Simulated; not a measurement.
# Magnetic state of CoTe from several starts

Aim: find out whether CoTe carries moments, and which collinear order costs least.

Calculated with an electronic-structure code; PBE with U = 3.5 eV on Co d; plane-wave spin-polarised DFT, collinear, PAW, self-consistent single point; PAW set soft_1.

Most raw output is cut from this account.

The database entry behind the starting cell differs from later determinations by our own check (0.1 to 0.3 % short, probably kX units), so it need not match the best structure at ambient conditions.

## (1) Starting point

The structure is hexagonal, space group P6_3/mmc (No. 194). Conventional cell: a = 3.886 Å, b = 3.886 Å, c = 5.360 Å, α = 90.00°, β = 90.00°, γ = 120.00°. Nearest to Co lie 6 Te at 2.61 Å and 2 Co at 2.68 Å. Te has 6 Co at 2.61 Å nearest. Farther neighbours and most contacts between anions are not listed.

## (2) Order 1, typed as ferro ++

The first start has every moment pointing the same way.

Contents of input.yaml:

```yaml
crystal:
  lattice:
    - [3.886, 0.0, 0.0]
    - [-1.943, 3.3653747191, 0.0]
    - [0.0, 0.0, 5.36]
  atoms:
    - { symbol: Co, position: [0.0, 0.0, 0.0], spin: 3.0 }
    - { symbol: Co, position: [0.0, 0.0, 0.5], spin: 3.0 }
    - { symbol: Te, position: [0.3333333333, 0.6666666667, 0.25] }
    - { symbol: Te, position: [0.6666666667, 0.3333333333, 0.75] }
magnetization:
  spin_polarized: true
kpoints:
  mp_grid: { grid: [8, 8, 4] }
hamiltonian:
  xc: pbe
  hubbard:
    sites: [{ species: Co, l: d, u_eff: 3.5 }]
    projectors: ortho-atomic
  pseudopotentials: { kind: paw, paw: { folder: soft_1 } }
scf:
  occupations: { method: fermi_dirac, width: 0.05 }
checkpoint:
  write: ground.run
  compress: false
  write_wavefunctions: false
  write_every: 100000
```

On the command line:

```bash
$ dft run input.yaml --threads 4 --pin off --max-ram 8192MiB --backend cpu --events-out ev --progress --plain --runs-dir out
```

It took 87 s on 4 threads of Arm Neoverse V1, shared host; peak memory 1.4 GiB; 5.6 min of CPU time.

Site moment by atom:

```tsv
atom	site moment (μB)
Co1	1.40
Co2	1.40
Te3	-0.14
Te4	-0.14
```

The run ends ferromagnetic, with moments up to 1.40 μB.

## (3) Start 2: antiferro q=(0,1/2,0) +−−+

Wavevectors q are in fractions of the reciprocal vectors of the first cell as typed.

Now an order with opposed moments, at the same cutoff and smearing.

The shells start from the occupation matrices of the lowest run so far, in the hope that the orders share one orbital state.

The cell is doubled to 8 atoms to hold this order.

Contents of input.yaml:

```yaml
crystal:
  lattice:
    - [3.886, 0.0, 0.0]
    - [-3.886, 6.7307494382, 0.0]
    - [0.0, 0.0, 5.36]
  atoms:
    - { symbol: Co, position: [0.0, 0.0, 0.0], spin: 3.0 }
    - { symbol: Co, position: [0.0, 0.5, 0.0], spin: -3.0 }
    - { symbol: Co, position: [0.0, 0.0, 0.5], spin: -3.0 }
    - { symbol: Co, position: [0.0, 0.5, 0.5], spin: 3.0 }
    - { symbol: Te, position: [0.3333333333, 0.3333333334, 0.25] }
    - { symbol: Te, position: [0.3333333333, 0.8333333333, 0.25] }
    - { symbol: Te, position: [0.6666666667, 0.1666666666, 0.75] }
    - { symbol: Te, position: [0.6666666667, 0.6666666666, 0.75] }
magnetization:
  spin_polarized: true
kpoints:
  mp_grid: { grid: [8, 4, 4] }
hamiltonian:
  xc: pbe
  hubbard:
    occupation_matrices:
      a0_more:
        matrix:
          - [0.9441, 0.0, 0.0, 0.0, 0.0]
          - [0.0, 0.9414, 0.0, 0.0, -0.0295]
          - [0.0, 0.0, 0.9414, -0.0295, 0.0]
          - [0.0, 0.0, -0.0295, 0.9372, 0.0]
          - [0.0, -0.0295, 0.0, 0.0, 0.9372]
      a0_less:
        matrix:
          - [0.947, 0.0, 0.0, 0.0, 0.0]
          - [0.0, 0.4527, 0.0, 0.0, -0.3485]
          - [0.0, 0.0, 0.4527, -0.3485, 0.0]
          - [0.0, 0.0, -0.3485, 0.7178, 0.0]
          - [0.0, -0.3485, 0.0, 0.0, 0.7178]
      a1_more:
        matrix:
          - [0.9441, 0.0, 0.0, 0.0, 0.0]
          - [0.0, 0.9414, 0.0, 0.0, 0.0295]
          - [0.0, 0.0, 0.9414, 0.0295, 0.0]
          - [0.0, 0.0, 0.0295, 0.9372, 0.0]
          - [0.0, 0.0295, 0.0, 0.0, 0.9372]
      a1_less:
        matrix:
          - [0.947, 0.0, 0.0, 0.0, 0.0]
          - [0.0, 0.4527, 0.0, 0.0, 0.3485]
          - [0.0, 0.0, 0.4527, 0.3485, 0.0]
          - [0.0, 0.0, 0.3485, 0.7178, 0.0]
          - [0.0, 0.3485, 0.0, 0.0, 0.7178]
    sites:
      - { site: 0, l: d, u_eff: 3.5, starting_ns: [{ spin: up, occupation_matrix: a0_more }, { spin: down, occupation_matrix: a0_less }] }
      - { site: 1, l: d, u_eff: 3.5, starting_ns: [{ spin: up, occupation_matrix: a0_less }, { spin: down, occupation_matrix: a0_more }] }
      - { site: 2, l: d, u_eff: 3.5, starting_ns: [{ spin: up, occupation_matrix: a1_less }, { spin: down, occupation_matrix: a1_more }] }
      - { site: 3, l: d, u_eff: 3.5, starting_ns: [{ spin: up, occupation_matrix: a1_more }, { spin: down, occupation_matrix: a1_less }] }
    projectors: ortho-atomic
  pseudopotentials: { kind: paw, paw: { folder: soft_1 } }
scf:
  occupations: { method: fermi_dirac, width: 0.05 }
  lower_state_search: "off"
checkpoint:
  write: ground.run
  compress: false
  write_wavefunctions: false
  write_every: 100000
```

Elapsed: 16 s, on 4 threads; peak memory 1 GiB; 62 s of CPU time.

Site moment by atom:

```tsv
atom	site moment (μB)
Co1	1.45
Co2	-1.45
Co3	-1.45
Co4	1.45
Te5	0.00
Te6	0.00
Te7	0.00
Te8	0.00
```

The run ends antiferromagnetic, with moments up to 1.45 μB, 16.4 meV an atom above the first run in free energy.

## (4) Run 3 (antiferro +−)

The density is converged from the given moments; the state reached depends on that start.

The shells start from the occupation matrices of the lowest run so far, in the hope that the orders share one orbital state.

Contents of input.yaml:

```yaml
crystal:
  lattice:
    - [3.886, 0.0, 0.0]
    - [-1.943, 3.3653747191, 0.0]
    - [0.0, 0.0, 5.36]
  atoms:
    - { symbol: Co, position: [0.0, 0.0, 0.0], spin: 3.0 }
    - { symbol: Co, position: [0.0, 0.0, 0.5], spin: -3.0 }
    - { symbol: Te, position: [0.3333333333, 0.6666666667, 0.25] }
    - { symbol: Te, position: [0.6666666667, 0.3333333333, 0.75] }
magnetization:
  spin_polarized: true
kpoints:
  mp_grid: { grid: [8, 8, 4] }
hamiltonian:
  xc: pbe
  hubbard:
    occupation_matrices:
      a0_more:
        matrix:
          - [0.9441, 0.0, 0.0, 0.0, 0.0]
          - [0.0, 0.9414, 0.0, 0.0, -0.0295]
          - [0.0, 0.0, 0.9414, -0.0295, 0.0]
          - [0.0, 0.0, -0.0295, 0.9372, 0.0]
          - [0.0, -0.0295, 0.0, 0.0, 0.9372]
      a0_less:
        matrix:
          - [0.947, 0.0, 0.0, 0.0, 0.0]
          - [0.0, 0.4527, 0.0, 0.0, -0.3485]
          - [0.0, 0.0, 0.4527, -0.3485, 0.0]
          - [0.0, 0.0, -0.3485, 0.7178, 0.0]
          - [0.0, -0.3485, 0.0, 0.0, 0.7178]
      a1_more:
        matrix:
          - [0.9441, 0.0, 0.0, 0.0, 0.0]
          - [0.0, 0.9414, 0.0, 0.0, 0.0295]
          - [0.0, 0.0, 0.9414, 0.0295, 0.0]
          - [0.0, 0.0, 0.0295, 0.9372, 0.0]
          - [0.0, 0.0295, 0.0, 0.0, 0.9372]
      a1_less:
        matrix:
          - [0.947, 0.0, 0.0, 0.0, 0.0]
          - [0.0, 0.4527, 0.0, 0.0, 0.3485]
          - [0.0, 0.0, 0.4527, 0.3485, 0.0]
          - [0.0, 0.0, 0.3485, 0.7178, 0.0]
          - [0.0, 0.3485, 0.0, 0.0, 0.7178]
    sites:
      - { site: 0, l: d, u_eff: 3.5, starting_ns: [{ spin: up, occupation_matrix: a0_more }, { spin: down, occupation_matrix: a0_less }] }
      - { site: 1, l: d, u_eff: 3.5, starting_ns: [{ spin: up, occupation_matrix: a1_less }, { spin: down, occupation_matrix: a1_more }] }
    projectors: ortho-atomic
  pseudopotentials: { kind: paw, paw: { folder: soft_1 } }
scf:
  occupations: { method: fermi_dirac, width: 0.05 }
  lower_state_search: "off"
checkpoint:
  write: ground.run
  compress: false
  write_wavefunctions: false
  write_every: 100000
```

The job ended after 5.5 s (4 threads; peak memory 0.49 GiB).

Site moment by atom:

```tsv
atom	site moment (μB)
Co1	1.35
Co2	-1.35
Te3	0.00
Te4	0.00
```

The run ends antiferromagnetic, with moments up to 1.35 μB, 115 meV an atom above the first run in free energy.

## (5) Order 4, typed as antiferro q=(0,1/2,0) +−+−

A self-consistent run from these starting moments shows which magnetic state they lead to.

The shells start from the occupation matrices of the lowest run so far, in the hope that the orders share one orbital state.

This order needs a doubled cell of 8 atoms.

Edit input.yaml of step 4 so:

```diff
@@ -3,3 +3,3 @@
     - [3.886, 0.0, 0.0]
-    - [-1.943, 3.3653747191, 0.0]
+    - [-3.886, 6.7307494382, 0.0]
     - [0.0, 0.0, 5.36]
@@ -7,5 +7,9 @@
     - { symbol: Co, position: [0.0, 0.0, 0.0], spin: 3.0 }
-    - { symbol: Co, position: [0.0, 0.0, 0.5], spin: -3.0 }
-    - { symbol: Te, position: [0.3333333333, 0.6666666667, 0.25] }
-    - { symbol: Te, position: [0.6666666667, 0.3333333333, 0.75] }
+    - { symbol: Co, position: [0.0, 0.5, 0.0], spin: -3.0 }
+    - { symbol: Co, position: [0.0, 0.0, 0.5], spin: 3.0 }
+    - { symbol: Co, position: [0.0, 0.5, 0.5], spin: -3.0 }
+    - { symbol: Te, position: [0.3333333333, 0.3333333334, 0.25] }
+    - { symbol: Te, position: [0.3333333333, 0.8333333333, 0.25] }
+    - { symbol: Te, position: [0.6666666667, 0.1666666666, 0.75] }
+    - { symbol: Te, position: [0.6666666667, 0.6666666666, 0.75] }
 magnetization:
@@ -13,3 +17,3 @@
 kpoints:
-  mp_grid: { grid: [8, 8, 4] }
+  mp_grid: { grid: [8, 4, 4] }
 hamiltonian:
@@ -48,3 +52,5 @@
       - { site: 0, l: d, u_eff: 3.5, starting_ns: [{ spin: up, occupation_matrix: a0_more }, { spin: down, occupation_matrix: a0_less }] }
-      - { site: 1, l: d, u_eff: 3.5, starting_ns: [{ spin: up, occupation_matrix: a1_less }, { spin: down, occupation_matrix: a1_more }] }
+      - { site: 1, l: d, u_eff: 3.5, starting_ns: [{ spin: up, occupation_matrix: a0_less }, { spin: down, occupation_matrix: a0_more }] }
+      - { site: 2, l: d, u_eff: 3.5, starting_ns: [{ spin: up, occupation_matrix: a1_more }, { spin: down, occupation_matrix: a1_less }] }
+      - { site: 3, l: d, u_eff: 3.5, starting_ns: [{ spin: up, occupation_matrix: a1_less }, { spin: down, occupation_matrix: a1_more }] }
     projectors: ortho-atomic
```

The job ended after 62 s (4 threads; peak memory 1.1 GiB; 4.1 min of CPU time).

The run ends antiferromagnetic, with moments up to 1.45 μB, 77.0 meV an atom above the first run in free energy.

## (6) Run 5 (antiferro q=(0,0,1/2) +−+−)

To compare like with like, the orbital state of the lowest run so far is carried over.

This order needs a doubled cell of 8 atoms.

This run holds the same structure in another cell (b 7.772 → 3.886 Å, c 5.360 → 10.720 Å).

Edit input.yaml of step 5 so:

```diff
@@ -3,13 +3,13 @@
     - [3.886, 0.0, 0.0]
-    - [-3.886, 6.7307494382, 0.0]
-    - [0.0, 0.0, 5.36]
+    - [-1.943, 3.3653747191, 0.0]
+    - [0.0, 0.0, 10.72]
   atoms:
     - { symbol: Co, position: [0.0, 0.0, 0.0], spin: 3.0 }
-    - { symbol: Co, position: [0.0, 0.5, 0.0], spin: -3.0 }
-    - { symbol: Co, position: [0.0, 0.0, 0.5], spin: 3.0 }
-    - { symbol: Co, position: [0.0, 0.5, 0.5], spin: -3.0 }
-    - { symbol: Te, position: [0.3333333333, 0.3333333334, 0.25] }
-    - { symbol: Te, position: [0.3333333333, 0.8333333333, 0.25] }
-    - { symbol: Te, position: [0.6666666667, 0.1666666666, 0.75] }
-    - { symbol: Te, position: [0.6666666667, 0.6666666666, 0.75] }
+    - { symbol: Co, position: [0.0, 0.0, 0.5], spin: -3.0 }
+    - { symbol: Co, position: [0.0, 0.0, 0.25], spin: 3.0 }
+    - { symbol: Co, position: [0.0, 0.0, 0.75], spin: -3.0 }
+    - { symbol: Te, position: [0.3333333333, 0.6666666667, 0.125] }
+    - { symbol: Te, position: [0.3333333333, 0.6666666667, 0.625] }
+    - { symbol: Te, position: [0.6666666667, 0.3333333333, 0.375] }
+    - { symbol: Te, position: [0.6666666667, 0.3333333333, 0.875] }
 magnetization:
@@ -17,3 +17,3 @@
 kpoints:
-  mp_grid: { grid: [8, 4, 4] }
+  mp_grid: { grid: [8, 8, 2] }
 hamiltonian:
```

Elapsed: 13 s, on 4 threads; peak memory 0.73 GiB.

The run ends antiferromagnetic, with moments up to 1.38 μB, 51.5 meV an atom above the first run in free energy.

## (7) The states side by side

Lowest of the starts tried; no proof of the ground state. Ranking, by row:

```tsv
typed order	final state	order kept	energy over the lowest (meV an atom)	energy (meV a magnetic atom)	largest moment (μB)	net moment (μB a cell)	atoms
ferro ++	ferromagnetic	yes	0	0	1.4	2.322	4
antiferro q=(0,1/2,0) +--+	antiferromagnetic	yes	16.37	32.74	1.452	0	8
antiferro q=(0,0,1/2) +-+-	antiferromagnetic	yes	51.49	103	1.381	0	8
antiferro q=(0,1/2,0) +-+-	antiferromagnetic	yes	77.01	154	1.451	0	8
antiferro +-	antiferromagnetic	yes	114.8	229.7	1.352	0	4
```

## (8) Check by the couplings

Couplings from a run on the lowest state (constrained moments), the nearest shells, then any above a tenth of the largest J:

```tsv
pair	distance (Å)	mean J (meV)	range within the shell (meV)
Co–Co	2.68	-1.71	0
Co–Co	3.89	-2.88	0
Co–Co	4.72	7.93	0
Co–Co	5.36	-0.466	0
Co–Co	6.62	-0.557	0
Co–Co	6.73	-0.181	0
Co–Co	7.24	-0.227	0
Co–Co	7.77	0.0661	0
Co–Co	8.60	1.33	1.8
```

With E = −Σ J e·e over ordered pairs, summed pair by pair out to 11.40 Å, the orders cost (meV a magnetic atom):

```tsv
typed order	self-consistent	from the couplings
ferro ++	0.0	0.0
antiferro q=(0,1/2,0) +--+	32.7	43.0
antiferro q=(0,0,1/2) +-+-	103.0	109.8
antiferro q=(0,1/2,0) +-+-	154.0	111.1
antiferro +-	229.7	175.1
```

## (9) Summary of results

- lowest state found: ferromagnetic (typed ferro ++)
- largest site moment in that state: 1.40 μB
- net moment a cell in that state: 2.32 μB
- next state: antiferromagnetic, 32.7 meV a magnetic atom higher

Of the runs that finished, the ferromagnetic state from the start «ferro ++» lies lowest, with moments up to 1.40 μB, 33 meV a magnetic atom below the next, an antiferromagnetic state. The couplings rank the orders as the self-consistent runs do; the largest miss is 54.6 meV, on an order at 230 meV.

Caveats: Only free energies at a smearing of 0.05 eV are compared; with states at the Fermi level the differences shift at zero width. Only 5 distinct collinear end states were compared; further patterns, canted and longer-period orders are not in the ranking. The cell is a database entry; whether it is the phase that this substance takes at low temperature was not checked, so the results belong to this structure alone. This state has no gap, for one spin at least. Whether the real crystal is a metal was not checked: correlation or a distortion that this level or cell lacks can open a gap in such compounds, and a U can create order in a metal.

[Logs and program files are shortened in this print: banners, set-up blocks, solver, clock and traceback lines can be left out without a mark of their own.]

[Logs are printed without paths, hosts, clocks, repeated set-up lines and the standing remarks that a program may print on its own settings, such as how far it seeks lower states.]

[Hosts, paths, dates, database ids (printed as entryN), source tags and the programs' standing remarks are cut or masked in the printed files.]

[Where a cell is said to come from a database of computed structures, the database is the Materials Project.]
